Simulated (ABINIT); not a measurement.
# NaH (Fm-3m): ε∞ against volume

The cell of NaH (Fm-3m) is scaled evenly and the response computed anew at each volume, on one mesh.

Cell: a, b, c = 3.451, 3.451, 3.451 Å (primitive vectors), 2 atoms.

Method: ABINIT 10.8.3, PBE, independent particles, k-mesh 12×12×12, Lorentzian half width 0.04 eV.

Launch of the response step: `optic optic.abi`. The series took 1.8 min in all, its band step included, on 4 threads of Arm Neoverse V2 (shared host).

| V/V₀ | V (Å³, primitive cell) | ε∞ |
| --- | --- | --- |
| 0.94 | 27.31 | 3.1357 |
| 0.97 | 28.18 | 3.1312 |
| 1.00 | 29.05 | 3.1266 |
| 1.03 | 29.93 | 3.1218 |
| 1.06 | 30.80 | ? |

For small changes the quantity should be close to linear in ln V.

Working, on the rows shown:

| x = ln(V/V₀) | y = ε∞ |
| --- | --- |
| -0.0618754 | 3.1357 |
| -0.0304592 | 3.1312 |
| 0 | 3.1266 |
| 0.0295588 | 3.1218 |

Means: x̄ = -0.015694, ȳ = 3.1288. Σ(x − x̄)(y − ȳ) = -0.0007054, Σ(x − x̄)² = 0.004645. Slope = -0.0007054 / 0.004645 = -0.1519; intercept = ȳ − slope · x̄ = 3.1264. The line misses the rows shown by at most 0.00016.

What does the fit predict for the withheld row, and how well does it do?

At x = 0.058269 the line gives y = 3.1176. The run gave 3.1169, so the extrapolation is off by 0.00069, 4 % of the range in the table.

Between the rows on either side of x = 0 the slope is (3.1218 − 3.1312) / (0.029559 − (-0.030459)) = -0.1566. So d ln ε∞/d ln V = -0.05 at V₀: ε∞ hardly changes under slight compression. Fixed polarisabilities with Lorentz local fields (Clausius-Mossotti) would give −(ε − 1)(ε + 2)/3ε = -1.16, so the polarisability itself falls as the cell is compressed. Excitons are left out and so are local fields; PBE gaps are as a rule too small. The values come from a sum over the points of one k-mesh and carry its error, which grows as the direct gap shrinks.
